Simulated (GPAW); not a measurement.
# TaAgO3 (R3c): dielectric function

Aim: the dielectric function of TaAgO3 (R3c), with and without local fields.

Method: LDA and many-body steps on it, plane waves, in GPAW 26.7.0.

## 1. The structure

Symmetry: R3c, No. 161, trigonal system. The conventional cell has a = 5.528 Å, b = 5.528 Å, c = 13.716 Å, α = 90.00°, β = 90.00°, γ = 120.00°. Nearest to Ta lie 6 O at 1.94 to 2.03 Å. Nearest to Ag lie 3 O at 2.46 Å. Nearest to O lie 2 Ta at 1.94 to 2.03 Å and 1 Ag at 2.46 Å. Farther neighbours and most contacts between anions are not listed.

Structure file:

```xyz
10
Lattice="2.7641 1.5958 4.5720 -2.7641 1.5958 4.5720 0.0000 -3.1917 4.5720" Properties=species:S:1:pos:R:3 pbc="T T T"
Ta    0.0000    0.0000    0.0000
Ta    0.0000    0.0000    6.8580
Ag    0.0000    0.0000    3.4180
Ag    0.0000    0.0000   10.2760
O     0.3038    1.6423    8.0147
O    -1.5741   -0.5581    8.0147
O     1.2704   -1.0842    8.0147
O     1.4937    0.5116    5.7287
O    -0.3038   -1.5494    5.7287
O    -1.1899    1.0378    5.7287
```

The cell and positions come from the Crystallography Open Database and are kept as given unless a step says otherwise. Spin-orbit coupling is left out unless a step names it.

## 2. Empty states on the mesh, 6×6×6 mesh, 160 bands

This step: GPAW 26.7.0; DFT, LDA, plane waves, PAW.

The sums over transitions need many empty states on a uniform mesh; this step solves for them.

Input file run.py:

```python
import json
import numpy as np
from gpaw.mpi import world
from gpaw import GPAW

calc = GPAW('gs.gpw').fixed_density(kpts={'size': (6, 6, 6), 'gamma': True},
    nbands=186,
    convergence={'bands': 160},
    update_fermi_level=True,
    txt='nscf.txt')
calc.write('full.gpw', mode='all')
res = {}
kpts = calc.get_ibz_k_points()
res['kpts'] = kpts
res['eigenvalues'] = [calc.get_eigenvalues(kpt=k) for k in range(len(kpts))]
res['n_electrons'] = calc.get_number_of_electrons()

if world.rank == 0:
    with open('result.json', 'w') as f:
        json.dump(res, f, default=lambda x: x.tolist())
```

Run with:

```sh
$ mpirun -n 8 gpaw python run.py
```

Numbers of over 12 decimals in the logs are rounded to 6 here.

Log:

```text
Diagonalizing LCAO Hamiltonian
Converting LCAO to pw mode
convergence criteria:
- Maximum integral of absolute [eigenst]ate change: 4e-08 eV^2 / valence electron
maximum number of iterations: 100

SCF iterations
|iter     |     time |      energy | eigst |  dens |
|iter:   1|  |             | +3.62 |       |
|iter:   2|  |             | +2.31 |       |
|iter:   3|  |             | +1.16 |       |
[...]
|iter:  11|  |             | -6.43 |       |
|iter:  12|  |             | -7.07 |       |
|iter:  13|  |             | -7.60c|       |
SCF steps: 13
  __  _  _
 | _ |_)|_||  |
 |__||  | ||/\| - 26.7.0

Input parameters:
  mode=PW(ecut=600.0),
  convergence={'bands': 160},
  gpts=array([32, 32, 32]),
  kpts=MonkhorstPack(size=(6, 6, 6), gamma=True),
  maxiter=100,
  nbands=186,
  occupations=Occupations(name='fermi-dirac', width=0.001, fixmagmom=False),
  parallel={},
  xc=XC(name='LDA')
# Writing to full.gpw (mode='all')
  [... matrices ...]

timing:  # [seconds]
  Total: 0.469  # ━━━━━━━━━━━━━━━━━━━━━━━━━━━━━━━━━━━━━━━━━━━━━━━━━━━━━━━━━━━
```

Run time: 3.7 min. Hardware: 8 MPI ranks of Arm Neoverse V1, shared host; peak memory 2.8 GiB; 23 min of CPU time.

This step gave:

| Property | Result |
| --- | --- |
| gap | 1.908 eV |
| k of the valence top | 0.3333, -0.1667, -0.1667 |
| k of the conduction bottom | 0.5, 0.5, 0 |
| least direct gap | 1.996 eV |
| k points computed | 40 |
| lowest point of the top converged band, above the valence top | 48.22 eV |

On this mesh the gap is 1.908 eV.

## 3. RPA response

The response function is computed on a frequency grid, with local fields up to the given cutoff.

This step: linear response, RPA, on LDA, plane waves, PAW.

Input file run.py:

```python
import json
import numpy as np
from gpaw.mpi import world
from gpaw.response.df import DielectricFunction

df = DielectricFunction('full.gpw',
    ecut=50,
    nbands=160,
    eta=0.2,
    frequencies={'type': 'nonlinear', 'domega0': 0.05, 'omega2': 10.0},
    intraband=False,
    txt='df.txt')
res = {'optical': {}, 'eels': []}
for d in 'xz':
    y0, y = df.get_dielectric_function(direction=d, xc='RPA', filename=None)
    res['optical'][d] = [y0.real, y0.imag, y.real, y.imag]
res['w'] = df.get_frequencies()
for q_c in [[0.1666666667, 0, 0], [0.5, 0, 0], [0.8333333333, 0, 0], [1.1666666667, 0, 0]]:
    res['eels'].append(df.get_eels_spectrum(q_c=q_c, xc='RPA', filename=None))

if world.rank == 0:
    with open('result.json', 'w') as f:
        json.dump(res, f, default=lambda x: x.tolist())
```

Run with:

```sh
$ mpirun -n 8 gpaw python run.py
```

Log:

```text
Using integrator: PointIntegrator
NonLinearFrequencyDescriptor(from 0.000 to 118.288 eV, 402 points)
Nonperiodic BCs:  [False False False]
Using integrator: PointIntegrator
NonLinearFrequencyDescriptor(from 0.000 to 118.288 eV, 402 points)
Nonperiodic BCs:  [False False False]

Calculating chi0 body with:
    Ground state adapter containing:
    Number of spins: 1
    Number of kpoints: 216
    Number of irreducible kpoints: 40
    Number of completely occupied states: 48
    Number of partially occupied states: 48
    Occupied states memory: 24.0 M / cpu

    Linear response parametrization:
    q_c: [0.0, 0.0, 0.0]
    Number of frequency points: 402
    Planewave cutoff: 50.0
    Number of bands: 160
    Number of planewaves: 113
    Broadening (eta): 0.2
    comm.size: 8
    kncomm.size: 8
    blockcomm.size: 1

    Memory estimate of potentially large arrays:
        chi0_wGG: 78.325470 M / cpu
Integrating chi0 body.

Symmetries of q_c:
    Direct symmetries (Uq -> q): 3
    Indirect symmetries (TUq -> q): 3
In total 6 allowed symmetries.

  [... matrices ...]
40 groups of equivalent kpoints. 81.481481% reduction.

Integral kind: spectral function

Calculating chi0 optical extensions with:
    Ground state adapter containing:
    Number of spins: 1
    Number of kpoints: 216
    Number of irreducible kpoints: 40
    Number of completely occupied states: 48
    Number of partially occupied states: 48
    Occupied states memory: 24.0 M / cpu

    Linear response parametrization:
    Number of frequency points: 402
    Planewave cutoff: 50.0
    Number of bands: 160
    Number of planewaves: 113
    Broadening (eta): 0.2
Integrating chi0 head and wings.

Symmetries of q_c:
    Direct symmetries (Uq -> q): 3
    Indirect symmetries (TUq -> q): 3
In total 6 allowed symmetries.

  [... matrices ...]
40 groups of equivalent kpoints. 81.481481% reduction.

Integral kind: spectral function wings

Calculating chi0 body with:
    Ground state adapter containing:
    Number of spins: 1
    Number of kpoints: 216
    Number of irreducible kpoints: 40
    Number of completely occupied states: 48
    Number of partially occupied states: 48
    Occupied states memory: 24.0 M / cpu

    Linear response parametrization:
    q_c: [0.1666666667, 0.0, 0.0]
    Number of frequency points: 402
    Planewave cutoff: 50.0
    Number of bands: 160
    Number of planewaves: 96
    Broadening (eta): 0.2
    comm.size: 8
    kncomm.size: 8
    blockcomm.size: 1

    Memory estimate of potentially large arrays:
        chi0_wGG: 56.53125 M / cpu
Integrating chi0 body.

Symmetries of q_c:
    Direct symmetries (Uq -> q): 1
    Indirect symmetries (TUq -> q): 0
In total 1 allowed symmetries.

  [... matrices ...]
216 groups of equivalent kpoints. 0.0% reduction.

Integral kind: spectral function

[... 3 further calls ...]
```

It took 8.1 min on 8 MPI ranks; peak memory 4.8 GiB.

This step gave:

```yaml
eps_at_zero_frequency: 6.141
the_same_without_local_fields: 6.330
```

The static value is 6.14.

RPA, broadening 0.2 eV. The ε₂ by photon energy; read off at these points:

```csv
photon energy (eV),"xx, no local fields","xx, local fields","zz, no local fields","zz, local fields"
0.0,0,0,0,0
1.0,0.113,0.109,0.121,0.114
2.0,0.761,0.718,0.949,0.868
3.0,3.44,3.27,3.54,3.29
4.0,5.13,4.94,4.78,4.54
4.2,5.68,5.48,5.18,4.95
5.0,5.64,5.56,5.01,4.86
6.0,4.71,4.72,4.82,4.82
7.0,3.78,3.82,3.63,3.82
8.0,2.85,2.96,2.92,2.93
9.0,4.59,4.47,4.90,4.78
9.2,5.06,4.87,5.58,5.43
9.4,5.23,5.03,5.55,5.42
10.0,4.16,4.13,4.43,4.27
11.0,3.39,3.26,3.48,3.35
12.0,2.41,2.57,2.53,2.69
13.0,1.27,1.19,1.20,1.15
14.0,1.35,1.17,1.32,1.18
15.0,1.31,1.20,1.36,1.27
16.0,1.42,1.34,1.33,1.25
17.0,1.34,1.18,1.37,1.22
18.0,1.32,1.19,1.18,1.08
19.0,1.14,1.01,1.17,0.993
20.0,1.18,0.936,1.20,0.901
21.0,1.34,1.00,1.46,1.02
22.0,1.06,0.965,1.09,1.01
23.0,0.902,0.886,0.840,0.798
24.0,0.887,0.858,0.869,0.801
25.0,0.743,0.703,0.796,0.731
26.0,0.701,0.643,0.799,0.731
27.0,0.663,0.590,0.683,0.625
28.0,0.670,0.573,0.688,0.613
29.0,0.559,0.499,0.575,0.516
30.0,0.502,0.475,0.527,0.501
31.0,0.443,0.414,0.428,0.417
32.0,0.414,0.376,0.349,0.323
33.0,0.352,0.311,0.294,0.259
34.0,0.345,0.288,0.290,0.239
35.0,0.357,0.300,0.322,0.244
36.0,0.393,0.306,0.387,0.263
37.0,0.700,0.323,0.722,0.306
38.0,0.907,0.317,0.914,0.316
39.0,1.13,0.334,1.09,0.336
```

The loss function has structure finer than the step of the table below, so its rows give means over 1 eV, whole bins alone (the curve runs from 0 to 39.8 eV). Peaks (eV: height): xx 13.2: 0.867, 25.0: 0.985; zz 13.2: 0.880, 18.2: 0.832, 28.4: 0.976, 30.8: 1.00.

Optical limit, local fields. Loss function against energy loss; means over each step:

```csv
energy loss (eV),xx,zz
1,0.00281,0.00302
2,0.0141,0.0164
3,0.0439,0.0486
4,0.0793,0.0858
5,0.120,0.118
6,0.162,0.156
7,0.209,0.209
8,0.206,0.198
9,0.175,0.159
10,0.231,0.226
11,0.302,0.295
12,0.384,0.367
13,0.745,0.750
14,0.800,0.785
15,0.676,0.680
16,0.632,0.692
17,0.663,0.686
18,0.735,0.779
19,0.782,0.746
20,0.751,0.741
21,0.711,0.671
22,0.770,0.802
23,0.824,0.853
24,0.874,0.821
25,0.971,0.872
26,0.930,0.884
27,0.909,0.953
28,0.923,0.927
29,0.867,0.919
30,0.816,0.866
31,0.810,0.949
32,0.700,0.739
33,0.597,0.534
34,0.469,0.414
35,0.434,0.358
36,0.409,0.334
37,0.403,0.351
38,0.382,0.350
39,0.357,0.341
```

The -Im 1/eps(q) has structure finer than the step of the table below, so its rows give means over 2 eV, whole bins alone (the curve runs from 0 to 39.8 eV). Peaks (eV: height): q = 0.232 1/A 13.8: 0.813, 18.6: 0.780, 30.8: 0.933; q = 0.695 1/A 19.4: 0.740, 30.6: 0.829; q = 1.158 1/A 20.4: 0.613, 28.0: 0.708; q = 1.622 1/A 10.0: 0.216, 20.6: 0.434, 27.8: 0.550.

RPA, local fields; q along the first reciprocal vector. -Im 1/eps(q) against energy loss; means over each step:

```csv
energy loss (eV),q = 0.232 1/A,q = 0.695 1/A,q = 1.158 1/A,q = 1.622 1/A
2,0.0130,0.00778,0.00508,0.00398
4,0.0673,0.0460,0.0345,0.0286
6,0.148,0.107,0.0822,0.0802
8,0.195,0.197,0.145,0.109
10,0.210,0.189,0.197,0.174
12,0.382,0.286,0.191,0.132
14,0.713,0.517,0.314,0.206
16,0.595,0.511,0.362,0.234
18,0.696,0.626,0.480,0.319
20,0.708,0.709,0.581,0.389
22,0.712,0.670,0.530,0.363
24,0.789,0.670,0.521,0.370
26,0.869,0.766,0.618,0.464
28,0.884,0.797,0.691,0.538
30,0.888,0.803,0.640,0.466
32,0.819,0.794,0.650,0.478
34,0.591,0.618,0.581,0.451
36,0.505,0.507,0.498,0.432
38,0.479,0.497,0.516,0.485
```

## 4. ALDA response

This step: linear response, ALDA, on LDA, plane waves, PAW.

run.py, as its differences from that of step 3:

```diff
@@ -14,7 +14,7 @@
 for d in 'xz':
-    y0, y = df.get_dielectric_function(direction=d, xc='RPA', filename=None)
+    y0, y = df.get_dielectric_function(direction=d, xc='ALDA', filename=None)
     res['optical'][d] = [y0.real, y0.imag, y.real, y.imag]
 res['w'] = df.get_frequencies()
-for q_c in [[0.1666666667, 0, 0], [0.5, 0, 0], [0.8333333333, 0, 0], [1.1666666667, 0, 0]]:
-    res['eels'].append(df.get_eels_spectrum(q_c=q_c, xc='RPA', filename=None))
+for q_c in [[0.8333333333, 0, 0]]:
+    res['eels'].append(df.get_eels_spectrum(q_c=q_c, xc='ALDA', filename=None))
```

Run with:

```sh
$ mpirun -n 8 gpaw python run.py
```

Log:

```text
Using integrator: PointIntegrator
NonLinearFrequencyDescriptor(from 0.000 to 118.288 eV, 402 points)
Nonperiodic BCs:  [False False False]
Using integrator: PointIntegrator
NonLinearFrequencyDescriptor(from 0.000 to 118.288 eV, 402 points)
Nonperiodic BCs:  [False False False]

Calculating chi0 body with:
    Ground state adapter containing:
    Number of spins: 1
    Number of kpoints: 216
    Number of irreducible kpoints: 40
    Number of completely occupied states: 48
    Number of partially occupied states: 48
    Occupied states memory: 24.0 M / cpu

    Linear response parametrization:
    q_c: [0.0, 0.0, 0.0]
    Number of frequency points: 402
    Planewave cutoff: 50.0
    Number of bands: 160
    Number of planewaves: 113
    Broadening (eta): 0.2
    comm.size: 8
    kncomm.size: 8
    blockcomm.size: 1

    Memory estimate of potentially large arrays:
        chi0_wGG: 78.325470 M / cpu
Integrating chi0 body.

Symmetries of q_c:
    Direct symmetries (Uq -> q): 3
    Indirect symmetries (TUq -> q): 3
In total 6 allowed symmetries.

  [... matrices ...]
40 groups of equivalent kpoints. 81.481481% reduction.

Integral kind: spectral function

Calculating chi0 optical extensions with:
    Ground state adapter containing:
    Number of spins: 1
    Number of kpoints: 216
    Number of irreducible kpoints: 40
    Number of completely occupied states: 48
    Number of partially occupied states: 48
    Occupied states memory: 24.0 M / cpu

    Linear response parametrization:
    Number of frequency points: 402
    Planewave cutoff: 50.0
    Number of bands: 160
    Number of planewaves: 113
    Broadening (eta): 0.2
Integrating chi0 head and wings.

Symmetries of q_c:
    Direct symmetries (Uq -> q): 3
    Indirect symmetries (TUq -> q): 3
[...]
In total: 0.999978 of the surface norm square could be covered on average

    RSHE of atom 2
      (l,m)   max weight  avg weight  included
[...]
[... further lines of this kind ...]
      In total: 1.000000 of the surface norm square is covered on average
      In total: 1.000000 of the surface norm square could be covered on average

[...]
(4,-2)  0.00000000  0.00000000  yes
      (4,-1)  0.00000000  0.00000000  yes
[...]
[... further lines of this kind ...]
[...]
Calculating ALDA kernel
Calculating f(G)
    Calculating PAW corrections

[...]
[... matrices ...]

Calculating chi0 body with:
    Ground state adapter containing:
    Number of spins: 1
    Number of kpoints: 216
    Number of irreducible kpoints: 40
    Number of completely occupied states: 48
    Number of partially occupied states: 48
    Occupied states memory: 24.0 M / cpu

    Linear response parametrization:
    q_c: [0.8333333333, 0.0, 0.0]
    Number of frequency points: 402
    Planewave cutoff: 50.0
    Number of bands: 160
    Number of planewaves: 96
    Broadening (eta): 0.2
    comm.size: 8
    kncomm.size: 8
    blockcomm.size: 1

    Memory estimate of potentially large arrays:
        chi0_wGG: 56.53125 M / cpu
Integrating chi0 body.

Symmetries of q_c:
    Direct symmetries (Uq -> q): 1
    Indirect symmetries (TUq -> q): 0
In total 1 allowed symmetries.

  [... matrices ...]
216 groups of equivalent kpoints. 0.0% reduction.

Integral kind: spectral function

Calculating ALDA kernel
Calculating f(G)
    Calculating PAW corrections

[...]
RSHE of atom 8
      (l,m)   max weight  avg weight  included
      In total: 1.000000 of the surface norm square is covered on average
      In total: 1.000000 of the surface norm square could be covered on average

    RSHE of atom 9
      (l,m)   max weight  avg weight  included
      In total: 1.000000 of the surface norm square is covered on average
      In total: 1.000000 of the surface norm square could be covered on average
```

Run time: 3 min. Hardware: 8 MPI ranks; peak memory 4.8 GiB; 17 min of CPU time.

Numbers from this step:

```yaml
eps_at_zero_frequency: 6.207
the_same_without_local_fields: 6.330
```

The static value is 6.21.

ALDA, broadening 0.2 eV. Table of ε₂ by photon energy; read off at these points:

```csv
photon energy (eV),"xx, no local fields","xx, local fields","zz, no local fields","zz, local fields"
0.0,0,0,0,0
1.0,0.113,0.110,0.121,0.116
2.0,0.761,0.730,0.949,0.883
3.0,3.44,3.32,3.54,3.35
4.0,5.13,4.99,4.78,4.60
4.2,5.68,5.53,5.18,5.01
5.0,5.64,5.59,5.01,4.90
6.0,4.71,4.75,4.82,4.84
7.0,3.78,3.89,3.63,3.80
8.0,2.85,2.98,2.92,2.93
9.0,4.59,4.51,4.90,4.83
9.2,5.06,4.92,5.58,5.49
9.4,5.23,5.08,5.55,5.49
10.0,4.16,4.15,4.43,4.33
11.0,3.39,3.33,3.48,3.43
12.0,2.41,2.57,2.53,2.72
13.0,1.27,1.19,1.20,1.16
14.0,1.35,1.19,1.32,1.21
15.0,1.31,1.22,1.36,1.30
16.0,1.42,1.35,1.33,1.27
17.0,1.34,1.26,1.37,1.30
18.0,1.32,1.24,1.18,1.14
19.0,1.14,1.06,1.17,1.05
20.0,1.18,1.00,1.20,0.966
21.0,1.34,1.07,1.46,1.11
22.0,1.06,1.02,1.09,1.05
23.0,0.902,0.904,0.840,0.812
24.0,0.887,0.869,0.869,0.817
25.0,0.743,0.710,0.796,0.744
26.0,0.701,0.655,0.799,0.750
27.0,0.663,0.605,0.683,0.636
28.0,0.670,0.595,0.688,0.632
29.0,0.559,0.526,0.575,0.539
30.0,0.502,0.485,0.527,0.509
31.0,0.443,0.423,0.428,0.418
32.0,0.414,0.394,0.349,0.331
33.0,0.352,0.330,0.294,0.274
34.0,0.345,0.315,0.290,0.260
35.0,0.357,0.333,0.322,0.272
36.0,0.393,0.347,0.387,0.305
37.0,0.700,0.379,0.722,0.374
38.0,0.907,0.382,0.914,0.391
39.0,1.13,0.432,1.09,0.433
```

## 5. RPA response, local-field cutoff (6×6×6 mesh, 160 bands, screening to 15 eV, broadening 0.2 eV)

This step: linear response, RPA, on LDA, plane waves, PAW.

run.py, as its differences from that of step 4:

```diff
@@ -6,3 +6,3 @@
 df = DielectricFunction('full.gpw',
-    ecut=50,
+    ecut=15,
     nbands=160,
@@ -14,3 +14,3 @@
 for d in 'xz':
-    y0, y = df.get_dielectric_function(direction=d, xc='ALDA', filename=None)
+    y0, y = df.get_dielectric_function(direction=d, xc='RPA', filename=None)
     res['optical'][d] = [y0.real, y0.imag, y.real, y.imag]
@@ -18,3 +18,3 @@
 for q_c in [[0.8333333333, 0, 0]]:
-    res['eels'].append(df.get_eels_spectrum(q_c=q_c, xc='ALDA', filename=None))
+    res['eels'].append(df.get_eels_spectrum(q_c=q_c, xc='RPA', filename=None))
```

Run with:

```sh
$ mpirun -n 8 gpaw python run.py
```

Log:

```text
Using integrator: PointIntegrator
NonLinearFrequencyDescriptor(from 0.000 to 118.288 eV, 402 points)
Nonperiodic BCs:  [False False False]
Using integrator: PointIntegrator
NonLinearFrequencyDescriptor(from 0.000 to 118.288 eV, 402 points)
Nonperiodic BCs:  [False False False]

Calculating chi0 body with:
    Ground state adapter containing:
    Number of spins: 1
    Number of kpoints: 216
    Number of irreducible kpoints: 40
    Number of completely occupied states: 48
    Number of partially occupied states: 48
    Occupied states memory: 24.0 M / cpu

    Linear response parametrization:
    q_c: [0.0, 0.0, 0.0]
    Number of frequency points: 402
    Planewave cutoff: 15.0
    Number of bands: 160
    Number of planewaves: 15
    Broadening (eta): 0.2
    comm.size: 8
    kncomm.size: 8
    blockcomm.size: 1

    Memory estimate of potentially large arrays:
        chi0_wGG: 1.380157 M / cpu
Integrating chi0 body.

Symmetries of q_c:
    Direct symmetries (Uq -> q): 3
    Indirect symmetries (TUq -> q): 3
In total 6 allowed symmetries.

  [... matrices ...]
40 groups of equivalent kpoints. 81.481481% reduction.

Integral kind: spectral function

Calculating chi0 optical extensions with:
    Ground state adapter containing:
    Number of spins: 1
    Number of kpoints: 216
    Number of irreducible kpoints: 40
    Number of completely occupied states: 48
    Number of partially occupied states: 48
    Occupied states memory: 24.0 M / cpu

    Linear response parametrization:
    Number of frequency points: 402
    Planewave cutoff: 15.0
    Number of bands: 160
    Number of planewaves: 15
    Broadening (eta): 0.2
Integrating chi0 head and wings.

Symmetries of q_c:
    Direct symmetries (Uq -> q): 3
    Indirect symmetries (TUq -> q): 3
In total 6 allowed symmetries.

  [... matrices ...]
40 groups of equivalent kpoints. 81.481481% reduction.

Integral kind: spectral function wings

Calculating chi0 body with:
    Ground state adapter containing:
    Number of spins: 1
    Number of kpoints: 216
    Number of irreducible kpoints: 40
    Number of completely occupied states: 48
    Number of partially occupied states: 48
    Occupied states memory: 24.0 M / cpu

    Linear response parametrization:
    q_c: [0.8333333333, 0.0, 0.0]
    Number of frequency points: 402
    Planewave cutoff: 15.0
    Number of bands: 160
    Number of planewaves: 15
    Broadening (eta): 0.2
    comm.size: 8
    kncomm.size: 8
    blockcomm.size: 1

    Memory estimate of potentially large arrays:
        chi0_wGG: 1.380157 M / cpu
Integrating chi0 body.

Symmetries of q_c:
    Direct symmetries (Uq -> q): 1
    Indirect symmetries (TUq -> q): 0
In total 1 allowed symmetries.

  [... matrices ...]
216 groups of equivalent kpoints. 0.0% reduction.

Integral kind: spectral function
```

Elapsed: 2.8 min, on 8 MPI ranks; peak memory 3.9 GiB.

This step gave:

| Item | Value |
| --- | --- |
| ε at zero frequency | 6.311 |
| the same without local fields | 6.330 |

The static value is 6.31.

[end of part 1 of 2]

[Paths, hosts, dates, memory and timing lines, banners, echoed tables and standing remarks are left out of the program output.]

[Logs are printed without paths, hosts, clocks, repeated set-up lines and the standing remarks that a program may print on its own settings, such as how far it seeks lower states.]

[Runs of the session that timed out or met a known fault of the program may be left out.]

[Hosts, paths, dates, database ids (printed as entryN), source tags and the programs' standing remarks are cut or masked in the printed files.]
